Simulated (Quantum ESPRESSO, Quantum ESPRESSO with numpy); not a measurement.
# SrHfO3: Seebeck coefficient, 300 K against p-type doping, fitted and tested on a withheld row

System: SrHfO3, 1 Sr, 1 Hf and 3 O in the cell, space group P4mm. Cell as run: a = 4.095, b = 4.095, c = 4.118 Å, angles 90.0, 90.0, 90.0°, 5 atoms. From the study “SrHfO3: band edges, effective masses and transport”.

Method: DFT PBEsol, scalar-relativistic, plane waves, GBRV ultrasoft pseudopotentials (Quantum ESPRESSO 7.5). Settings shared by all rows: cutoff 45 Ry. Semilocal functionals usually give gaps that are too small, and light masses that are too light along with them. Spin–orbit coupling is left out, which can shift and split bands of the heavier elements.

Mean of the diagonal.

The table, with one value held back:

| p-type doping (cm⁻³) | Seebeck coefficient, 300 K (μV/K) |
| --- | --- |
| 1.000e17 | 917.7 |
| 1.000e18 | 719.3 |
| 3.000e18 | 624.7 |
| 1.000e19 | 521.2 |
| 3.000e19 | 427.1 |
| 1.000e20 | ? |
| 3.000e20 | 235.8 |
| 1.000e21 | 145.4 |

Fit the rows given and predict the Seebeck coefficient, 300 K at p-type doping = 1.000e20 cm⁻³.

**Law.** For a non-degenerate semiconductor the Seebeck coefficient moves by (k/e) ln 10 = 198 μV/K for each decade of carriers, a straight line in log10 n. Only rows with |S| over 200 μV/K (a picked bound, near the onset of degeneracy) and past any maximum of |S| are used. In symbols, S = c0 + c1 log10 n, with Seebeck coefficient, 300 K in μV/K.

**Fit.** Least squares on 6 rows: the means are 18.7385 for log10 n and 574.3 for the value; the sums about the means are Sxx = 7.27229 and Sxy = -1428.34. So c1 = Sxy/Sxx = -196.408 and c0 = 574.3 − c1 × 18.7385 = 4254.7.

| p-type doping (cm⁻³) | log10 n | computed | fit | computed − fit |
| --- | --- | --- | --- | --- |
| 1.000e17 | 17 | 917.7 | 915.76 | 1.94 |
| 1.000e18 | 18 | 719.3 | 719.36 | -0.06 |
| 3.000e18 | 18.477 | 624.7 | 625.67 | -0.97 |
| 1.000e19 | 19 | 521.2 | 522.95 | -1.75 |
| 3.000e19 | 19.477 | 427.1 | 429.26 | -2.16 |
| 3.000e20 | 20.477 | 235.8 | 232.85 | 2.95 |

The slope is -196 μV/K a decade, 99 % of the non-degenerate 198.

**Prediction.** At p-type doping = 1.000e20 cm⁻³, log10 n = 20, so the law predicts 326.54 μV/K. The computed value is 325.4 μV/K, 1.14 below the prediction (0.3 % of it). The row lies between fitted rows, so this is an interpolation. The miss is smaller than the rms residual of the fit, 1.88.

Wall times in the study that this comes from, which may hold more runs than are used here (Quantum ESPRESSO's pw.x, PBEsol, SrHfO3, 5 atoms, cutoff 45 Ry), all on 4 MPI ranks of Arm Neoverse V1, shared host:

| run | k-mesh | dense mesh | runs | wall time |
| --- | --- | --- | --- | --- |
| SCF | 4×4×4 | – | 1 | 11 s |
| cell relaxation | 6×6×6 | – | 1 | 4.1 min |
| SCF | 6×6×6 | – | 1 | 23 s |
| states at fixed density | 12×12×12 | 12×12×12 | 1 | 39 s |
| bands at fixed density | – | – | 2 | 16 to 35 s each |

Each time is that of one step. Some steps read the files of earlier runs, which need not all be listed here.

[Hosts, paths, dates, database ids (printed as entryN), source tags and the programs' standing remarks are cut or masked in the printed files.]
